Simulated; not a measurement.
# Electron–phonon scattering in MoP2 (Cmc2_1), part 2 of 3

The plan: relax MoP2 (Cmc2_1), check its phonons, and, if the lattice is stable, compute its Eliashberg function and ρ(T).

DFT PBEsol, scalar-relativistic, plane waves, PAW; PAW set soft_1.

So far. Step 2 (Relaxation): The largest force is now 0.0038 eV/Å and the largest stress component 0.023 GPa. Step 3 (Relaxing tightly for phonons): The largest force is now 2.2e-4 eV/Å and the largest stress component 0.0028 GPa, small enough for phonons. The relaxed cell has a, b, c = 3.124, 11.144, 4.951 Å (conventional setting).

## 4. Lattice stability: q 2×2×2, k 6×6×4

Couplings are defined for a stable lattice alone, so phonons come first.

Contents of input.yaml:

```yaml
crystal:
  lattice:
    - [1.5618560459, -5.5722337505, 0.0]
    - [1.5618560459, 5.5722337505, 0.0]
    - [0.0, 0.0, 4.9512389387]
  atoms:
    - { symbol: Mo, position: [0.9066725929, 0.0933274071, 0.4976900194] }
    - { symbol: Mo, position: [0.0933274071, 0.9066725929, 0.9976900194] }
    - { symbol: P, position: [0.5699155103, 0.4300844897, 0.3798942824] }
    - { symbol: P, position: [0.4300844897, 0.5699155103, 0.8798942824] }
    - { symbol: P, position: [0.2967425377, 0.7032574623, 0.1974167083] }
    - { symbol: P, position: [0.7032574623, 0.2967425377, 0.6974167083] }
kpoints:
  mp_grid: { grid: [6, 6, 4] }
hamiltonian:
  xc: pbesol
  pseudopotentials: { kind: paw, paw: { folder: soft_1 }, xc_functional: pbe }
scf:
  occupations: { method: methfessel_paxton, width: 0.2 }
output:
  eigenvalues: true
phonons:
  method: dfpt
  qmesh: [2, 2, 2]
  temperatures: { t_max: 1000, t_step: 50 }
  qpath:
    path:
      - [[0.0, 0.0, 0.0], [-0.5, 0.5, 0.0]]
      - [[0.0, 0.0, 0.0], [0.0, 0.0, 0.5]]
    npoints: 6
```

Command:

```console
> dft run input.yaml --threads 16 --pin off --max-ram 92160MiB --backend cuda --events-out ev --progress --plain --runs-dir out --max-vram 78GiB
```

Numbers of over 12 decimals in the logs are rounded to 6 here.

The program printed:

```text
Warning: phonons: the dynamical matrix that this run interpolates holds no multipole term above the dipole-dipole one, and a site of this crystal is no centre of inversion, so its interpolated transverse optical and acoustic branches and sound speeds can stay off near Gamma, and the density of states and the thermodynamics with them. What a run solves at a wave vector of phonons.qpoints, Gamma apart, where the deck admits one, is free of this, and under fd what a larger phonons.supercell samples
[...]
Crystal: 6 atoms, lattice volume = 86.182 Å³
Basis set: ecut = 420 eV, 1687 PW (Γ), exchange–correlation on 80×80×72 points (8 copies of the dense FFT grid, shifted against one another)
Bands: 30, of which v1, the nominal top of the filled ones, is band 24 counted from 1 (23 counted from 0)
Symmetry: 4 space group operations
k-points: 39 of 144 (time reversal used)
[...]
SCF iter   1: F=—  HF=-12760.707546 eV  |F-HF|=—  |Δ(HF+E_count)|=         —  Δρ=8.24e-2  dr2=7.48e0  ethr=3.10e-3  ⟨swp⟩=6.7  Hψ=5675  notcnv=0
[...]
SCF iter   2: F=—  HF=-12759.342185 eV  |F-HF|=—  |Δ(HF+E_count)|=    1.37e0  S|Δr|=    0.00e0  Δρ=4.27e-2  dr2=1.67e0  ethr=3.10e-3  ⟨swp⟩=3.0  Hψ=2529  notcnv=0
[...]
SCF iter  10: F=-12758.949575 eV  HF=-12758.949575 eV  |F-HF|=1.82e-12  |Δ(HF+E_count)|=  3.46e-11  S|Δr|=    0.00e0  Δρ=8.47e-8  dr2=4.66e-12  ethr=1.00e-12  ⟨swp⟩=6.9  Hψ=5963  notcnv=0
SCF 1 converged in 10 iterations: F = -12758.949575 eV  dr2 = 4.66e-12
[...]
SCF iter   1: F=—  HF=-12758.949536 eV  |F-HF|=—  |Δ(HF+E_count)|=         —  Δρ=6.95e-7  dr2=2.62e-10  ethr=1.38e-7  ⟨swp⟩=4.0  Hψ=9217  notcnv=0
eigensolver tolerance schedule: the retry pair's looser diagonalisation over-reported the residual by 252387.65 of it (diagonalisation noise at an unbounded share of the residual, at the tolerance the schedule requests for it); recorded, not acted on — ethr = c·dr2/N_el stays at c = 1.0e-1
[...]
SCF iter   2: F=—  HF=-12758.949575 eV  |F-HF|=—  |Δ(HF+E_count)|=   3.96e-5  S|Δr|=    0.00e0  Δρ=3.27e-7  dr2=4.71e-11  ethr=1.00e-12  ⟨swp⟩=3.7  Hψ=3246  notcnv=0
[...]
SCF iter   4: F=-12758.949575 eV  HF=-12758.949575 eV  |F-HF|=3.64e-12  |Δ(HF+E_count)|=  2.18e-11  S|Δr|=    0.00e0  Δρ=6.24e-8  dr2=2.22e-12  ethr=1.00e-12  ⟨swp⟩=1.0  Hψ=2497  notcnv=0
SCF 2 converged in 4 iterations: F = -12758.949575 eV  dr2 = 2.22e-12
phonons: the bands overlap, so this run is a metal and interpolates without the dipole-dipole term. If the crystal is really an insulator or semiconductor, its LO-TO splitting is missing
[...]
NSCF: frozen V_eff on 39 k-points, pencils in batches of 32, up to order 120
[...]
NSCF: frozen V_eff on 39 k-points
[...]
DFPT response loops at q = (0, 0, 0) (fractional): preconditioner auto → Kerker (q_TF=auto, 2.475 Å⁻¹) (partly filled bands, converged f_vac=0.000); β = 1.00, the filter's whole step (`scf.mixing.beta` (0.50) is not read by the response loops under this deck's `scf.mixing.preconditioner`; to damp them name `kerker` or `kerker_dos`, under which they read `scf.mixing.beta`, and type it under 1.00, their step now; both keys bind the ground state too); Anderson in place of MSR1; while a model of the screening serves, it and β = 1 on shorter waves in the place of filter and β
[...]
SCF converged after 10 iterations
Stability not checked: this state was not tested for a lower state beside it, because cold or Methfessel-Paxton smearing, or corrected tetrahedra, fill the levels in a way that the test cannot read (fill_not_monotonic; see scf.lower_state_search)
Free energy (F): -12758.949575 eV
[...]
Internal energy: -12758.949144 eV  (E = F + TS)
E sigma→0 (E₀):  -12758.949467 eV
Entropy (-TS):   -0.000431 eV (-0.072 meV/atom)
Fermi energy:    14.940390 eV
[...]
--- Band table (eV; the first three rows and the last of 39) ---
  k-point 0: bands = [... 20 lower, 12.9313, 13.4989, 13.7147, 14.0856, 15.3002, 15.9907, 16.3115, 16.7992, ... 2 higher]
  k-point 1: bands = [... 20 lower, 13.6644, 13.6846, 13.8146, 14.5472, 15.5806, 16.0754, 16.6895, 17.3735, ... 2 higher]
  k-point 2: bands = [... 20 lower, 13.8585, 13.8585, 14.6518, 14.6518, 15.9448, 15.9448, 17.1407, 17.1407, ... 2 higher]
  k-point 38: bands = [... 20 lower, 13.3196, 13.3196, 13.8569, 13.8569, 16.1050, 16.1050, 17.5653, 17.5653, ... 2 higher]
--- Phonons (Γ-DFPT): 9 representative perturbations + reference (Σ response iterations 36) ---
  ASR residual: 5.102e-5 → 0.000e0 eV/Å²; symmetrization residual: 9.318e-10 eV/Å²
  ASR residual per site (eV/Å²): 5.10e-5 5.10e-5 3.55e-5 3.55e-5 2.81e-5 2.81e-5
  Γ frequencies (cm⁻¹): 0.00 0.00 0.00 216.24 218.40 229.50 249.54 250.94 273.55 292.21 309.48 338.90 346.23 374.89 385.94 433.46 502.59 529.80
--- Phonons (arbitrary-q DFPT): 6 irreducible q on the 2×2×2 mesh ---
  q = [0.0000, 0.0000, 0.0000] (star 1, of the zone-centre solve; hermiticity 9.25e-11, symmetrization 9.88e-15): -0.00 -0.00 0.00 216.24 218.40 229.50 249.54 250.94 273.55 292.21 309.48 338.90 346.23 374.89 385.94 433.46 502.59 529.80
  q = [0.0000, 0.0000, -0.5000] (star 1, 9 solved perturbations in 423 linear systems a pass and spin channel, the states on 39 of 144 k-point pairs; hermiticity 7.34e-11, symmetrization 1.12e-13): 148.01 148.01 157.60 157.60 205.23 205.23 253.85 253.85 272.47 272.47 308.51 308.51 373.64 373.64 425.87 425.87 537.44 537.44
[...]
sum rule: each row above includes the acoustic sum rule's correction from the zone centre's row sums; it moved no ω² by more than (0.56 cm⁻¹)²
  mesh force constants: q→R imaginary residual 0.00e0; ASR residual 5.102e-5 → 0.000e0 eV/Å²; symmetrization residual 2.220e-16 eV/Å²
  interpolated dispersion: 14 rows × 18 modes
  density of states and harmonic sums: on the 20×20×14 q-mesh, interpolated from the force constants of a 2×2×2 supercell (no non-analytic term)
  largest difference from the sums on the solved wave vectors: F 6.36e-2 eV, S 9.59e-5 and C_V 3.23e-5 eV/K
  zero-point energy: 0.338990 eV/cell   skipped modes (ω ≤ 0): 3   left out of the sums: 2.98e-5 of the cell's modes: C_V's classical limit lies that fraction below 3 k_B per atom; for a crystal, a wire or a layer, F and S can be off by more, and a phonons.interpolated_qmesh denser along its periods is the remedy for the sampling
```

Wall time 9.2 s (1 × NVIDIA GB200 with 16 threads of Arm Neoverse V2, shared host); peak memory 1.8 GiB.

This step gave:

- zero point energy: 0.3390 eV/cell
- share of imaginary modes in the plain interpolation between solved wavevectors: 0
- highest frequency, solved or plainly interpolated: 539.5 cm⁻¹
- Debye temperature (second moment): 598 K

Solved on the 2×2×2 mesh alone; all other wavevectors are interpolated. The phonon branches at the labelled points (cm⁻¹):

```tsv
point	branch 1	branch 2	branch 3	branch 4	branch 15	branch 16	branch 17	branch 18
Γ	0	0	0	216	386	434	503	530
halfway	70	76	120	192	394	435	506	528
Y	112	131	157	163	424	426	508	526
jump to Γ	0	0	0	216	386	434	503	530
halfway	82	88	120	193	398	436	518	536
Z	148	148	158	158	426	426	537	537
```

Among the solved wavevectors the lowest mode, translations apart, is 112 cm⁻¹, so these are real on this k mesh.

## 5. Resistivity: q 2×2×2, k 8×8×4, scattering 12×12×8

Phonons, couplings and the Boltzmann equation in one run.

Edit input.yaml of step 4 so:

```diff
@@ -13,3 +13,3 @@
 kpoints:
-  mp_grid: { grid: [6, 6, 4] }
+  mp_grid: { grid: [8, 8, 4] }
 hamiltonian:
@@ -30 +30,5 @@
     npoints: 6
+  electrical_resistivity:
+    mesh: [12, 12, 8]
+    temperatures: [20.0, 50.0, 80.0, 100.0, 150.0, 200.0, 273.0, 300.0, 400.0, 500.0, 600.0, 800.0]
+  superconductivity: { mesh: [12, 12, 8] }
```

The program printed:

```text
[...]
Crystal: 6 atoms, lattice volume = 86.182 Å³
Basis set: ecut = 420 eV, 1687 PW (Γ), exchange–correlation on 80×80×72 points (8 copies of the dense FFT grid, shifted against one another)
Bands: 30, of which v1, the nominal top of the filled ones, is band 24 counted from 1 (23 counted from 0)
Symmetry: 4 space group operations
k-points: 63 of 256 (time reversal used)
[...]
SCF iter   1: F=—  HF=-12760.723969 eV  |F-HF|=—  |Δ(HF+E_count)|=         —  Δρ=8.23e-2  dr2=7.44e0  ethr=3.10e-3  ⟨swp⟩=6.6  Hψ=9189  notcnv=0
[...]
SCF iter   2: F=—  HF=-12759.361259 eV  |F-HF|=—  |Δ(HF+E_count)|=    1.36e0  S|Δr|=    0.00e0  Δρ=4.28e-2  dr2=1.69e0  ethr=3.10e-3  ⟨swp⟩=2.9  Hψ=4042  notcnv=0
[...]
SCF iter  10: F=-12758.965831 eV  HF=-12758.965831 eV  |F-HF|=3.64e-12  |Δ(HF+E_count)|=  2.55e-11  S|Δr|=    0.00e0  Δρ=8.21e-8  dr2=4.13e-12  ethr=1.00e-12  ⟨swp⟩=6.9  Hψ=9509  notcnv=0
SCF 1 converged in 10 iterations: F = -12758.965831 eV  dr2 = 4.13e-12
[...]
SCF iter   2: F=—  HF=-12758.965831 eV  |F-HF|=—  |Δ(HF+E_count)|=   3.17e-5  S|Δr|=    0.00e0  Δρ=4.68e-7  dr2=1.49e-10  ethr=1.40e-12  ⟨swp⟩=4.0  Hψ=5333  notcnv=0
[...]
SCF 2 converged in 5 iterations: F = -12758.965831 eV  dr2 = 1.79e-12
[...]
SCF 3 converged in 10 iterations: F = -12758.965831 eV  dr2 = 4.12e-12
[...]
SCF converged after 10 iterations
[...]
Hall coefficient in a weak field at 50 K (a third of the trace): -3.035e-9 m³/C (as a tensor it moves by 7.2 % between the two finest meshes); by each state's relaxation time: -3.124e-9 m³/C; by a constant relaxation time: -2.261e-9 m³/C
  mean free path at 80 K (of a tensor a third of its trace): 317 nm by what each carries, 224 by the Fermi surface alone
[...]
the resistivity times a path that all electrons share, by the Fermi surface of the deck's mesh alone (a third of the trace): 5.314e-15 Ω·m²
  not converged in the mesh (λ; λ_tr; the resistivity at 20 K by 81.43 %; the resistivity at 50 K by 26.03 %; the resistivity at 80 K by 21.47 %; the resistivity at 100 K by 20.25 %; the resistivity at 150 K by 17.85 %; the resistivity at 200 K by 16.05 %; the resistivity at 273 K by 18.24 %; the resistivity at 300 K by 19.63 %; the resistivity at 400 K by 24.59 %; the resistivity at 500 K by 28.92 %; the resistivity [...]
  vibrations of 8 cells: unjudged by the run; compare a larger repeat
  the changes of the potential over all sites missed a rigid shift's by 0.00 % (the site terms' by 0.04 %)
  between the force constants' wavevectors the phonons are obtained by Fourier interpolation alone: along a vector of fewer than three repeats the shortest translation of the supercell is 6.247 Å, and under 7.500 Å the phonon self-energy is left out by default: enlarge phonons.supercell (under dfpt, phonons.qmesh)
--- Superconductivity: potentials and phonons of a 2×2×2 supercell ---
           mesh         λ    ħω_log (meV)  μ* declared at (meV)
        12×12×8    0.1675          30.214               34.794
          6×6×4    0.1248          32.439               36.327
  λ by the species' shares of the modes' patterns: Mo 0.0735, P 0.0940
  with the Fermi level up to 67.0 meV (the hardest mode) off, states and modes as they are: density of states 0.5198 to 0.5742 /eV of one spin and cell, λ 0.1539 to 0.1675
  transition temperature on the deck's mesh (K), isotropic and anisotropic, restricted to the Fermi surface (FSR) and over the full bandwidth (FBW), and the last with the density of states resolved in a narrower window:
        μ*   McMillan   Allen–Dynes      iso. FSR      iso. FBW    aniso. FSR    aniso. FBW  narrow window
      0.08      0.000         0.000    none_found    none_found    none_found    none_found     none_found
      0.10      0.000         0.000    none_found    none_found    none_found    none_found     none_found
      0.12      0.000         0.000    none_found    none_found    none_found    none_found     none_found
      0.13      0.000         0.000    none_found    none_found    none_found    none_found     none_found
      0.14      0.000         0.000    none_found    none_found    none_found    none_found     none_found
      0.16          -             -    none_found    none_found    none_found    none_found     none_found
      0.20          -             -    none_found    none_found    none_found    none_found     none_found
  none_found: no transition down to 0.1 K
  isotope coefficients −∂ln Tc/∂ln M under μ* = 0.13, the force constants as they are, of the isotropic transitions restricted to the Fermi surface and over the full bandwidth: Mo - and -, P - and -
  not converged in the mesh (λ): between neighbouring meshes, the two finest first, λ moves by 25.49 % and the anisotropic transition temperature over the full bandwidth at μ* = 0.13 by nothing (neither mesh has one); converged means that the two finest part by at most 2.00 % and 5.00 %
  vibrations of 8 cells: unjudged by the run; compare a larger repeat
[...]
```

The job ended after 37 s (1 × NVIDIA GB200 with 16 threads; peak memory 2 GiB; 4.8 min of CPU time).

Numbers from this step:

- zero point energy: 0.3400 eV/cell
- highest frequency, solved or plainly interpolated: 540.2 cm⁻¹
- Debye temperature (second moment): 600 K
- resistivity at 300 K: 42.01 μΩ cm, mean of the axes
- coupling constant λ: 0.1675
- density of states at the Fermi level: 0.5742 states/eV a spin and cell
- log mean phonon energy ħω_log: 30.21 meV
- transport coupling constant λ_tr: 0.1853, 0.1775, 0.1579 (xx, yy, zz)
- Drude plasma energy: 2.02, 1.781, 2.487 eV (xx, yy, zz)
- resistivity times mean free path: 41.54, 86.24, 31.65 × 10⁻¹⁶ Ω m² (xx, yy, zz)
- second-moment phonon energy ħω₂: 34.79 meV

Some points of the scattering mesh along the symmetry lines, up to three branches each (those of largest λ), at most 39 rows; the frequencies are those of the scattering step, which can differ from the solved and plainly interpolated ones; single rows converge slowly. Mode couplings:

```tsv
q1	q2	q3	branch	ħω (meV)	λ_q	half width (meV)
-0.1667	0.1667	0	10	36.46	0.0512	0.123
-0.1667	0.1667	0	11	38.1	0.0569	0.149
-0.1667	0.1667	0	14	47.72	0.0932	0.383
-0.3333	0.3333	0	5	22.83	0.142	0.134
-0.3333	0.3333	0	6	27.06	0.207	0.273
-0.3333	0.3333	0	15	50.33	0.113	0.518
0	0	0.25	5	26.83	0.0513	0.0666
0	0	0.25	10	35.47	0.0593	0.135
0	0	0.25	13	45.25	0.053	0.196
0	0	0.5	3	19.64	0.00371	0.00258
0	0	0.5	4	19.64	0.00371	0.00258
0	0	0.5	13	46.46	9.76e-4	0.0038
```

By its own test the run is not converged in the mesh. λ = 0.168 and 42.0 μΩ cm at 300 K. The run's own test puts 20 % between its two finest meshes on the component of the resistivity at 300 K that moves most, so it is not converged. By the run's own test λ moves by 25 % between its two finest scattering meshes.

## 6. Electron–phonon run: q 3×3×2, k 9×9×6, scattering 16×16×8

The next rung changes the q mesh, which sets the reach of the force constants and couplings; the k mesh of the density and its response; the scattering mesh, which samples the Fermi surface.

Edit input.yaml of step 5 so:

```diff
@@ -13,3 +13,3 @@
 kpoints:
-  mp_grid: { grid: [8, 8, 4] }
+  mp_grid: { grid: [9, 9, 6] }
 hamiltonian:
@@ -23,3 +23,3 @@
   method: dfpt
-  qmesh: [2, 2, 2]
+  qmesh: [3, 3, 2]
   temperatures: { t_max: 1000, t_step: 50 }
@@ -31,4 +31,4 @@
   electrical_resistivity:
-    mesh: [12, 12, 8]
+    mesh: [16, 16, 8]
     temperatures: [20.0, 50.0, 80.0, 100.0, 150.0, 200.0, 273.0, 300.0, 400.0, 500.0, 600.0, 800.0]
-  superconductivity: { mesh: [12, 12, 8] }
+  superconductivity: { mesh: [16, 16, 8] }
```

The program printed:

```text
[...]
Crystal: 6 atoms, lattice volume = 86.182 Å³
Basis set: ecut = 420 eV, 1687 PW (Γ), exchange–correlation on 80×80×72 points (8 copies of the dense FFT grid, shifted against one another)
Bands: 30, of which v1, the nominal top of the filled ones, is band 24 counted from 1 (23 counted from 0)
Symmetry: 4 space group operations
k-points: 100 of 486 (time reversal used)
[...]
0.13      0.000         0.000    none_found    none_found    none_found    none_found     none_found
      0.14      0.000         0.000    none_found    none_found    none_found    none_found     none_found
      0.16          -             -    none_found    none_found    none_found    none_found     none_found
      0.20          -             -    none_found    none_found    none_found    none_found     none_found
  none_found: no transition down to 0.1 K
[...]
vibrations of 18 cells: unjudged by the run; compare a larger repeat
[...]
[key lines of the parts left out:]
SCF converged after 10 iterations
```

It took 1.9 min on 1 × NVIDIA GB200 with 16 threads; peak memory 6.5 GiB; 10 min of CPU time.

This step gave:

```
zero point energy                                 : 0.3388 eV/cell
highest frequency, solved or plainly interpolated : 539.4 cm⁻¹
Debye temperature (second moment)                 : 598 K
resistivity at 300 K                              : 43.28 μΩ cm, mean of the axes
coupling constant λ                               : 0.169
density of states at the Fermi level              : 0.5474 states/eV a spin and cell
log mean phonon energy ħω_log                     : 29.82 meV
transport coupling constant λ_tr                  : 0.1817, 0.1739, 0.1556 (xx, yy, zz)
Drude plasma energy                               : 2.029, 1.708, 2.469 eV (xx, yy, zz)
resistivity times mean free path                  : 42.52, 99.21, 32.81 × 10⁻¹⁶ Ω m² (xx, yy, zz)
second-moment phonon energy ħω₂                   : 34.31 meV
```

The self-energy step met imaginary modes, so this run fell back to plain Fourier phonons and is not comparable with runs that kept it. By its own test the run is not converged in the mesh. λ = 0.169 and 43.3 μΩ cm at 300 K, against 0.168 and 42.0 in the run with q 2×2×2, k 8×8×4, scattering 12×12×8 (+0.9 % and +3.0 %). The run's own test puts 11 % between its two finest meshes on the component of the resistivity at 300 K that moves most, more than that change. By the run's own test λ moves by 21 % between its two finest scattering meshes.

[end of part 2 of 3]

[Logs are printed without paths, hosts, clocks, repeated set-up lines and the standing remarks that a program may print on its own settings, such as how far it seeks lower states.]

[Hosts, paths, dates, database ids (printed as entryN), source tags and the programs' standing remarks are cut or masked in the printed files.]
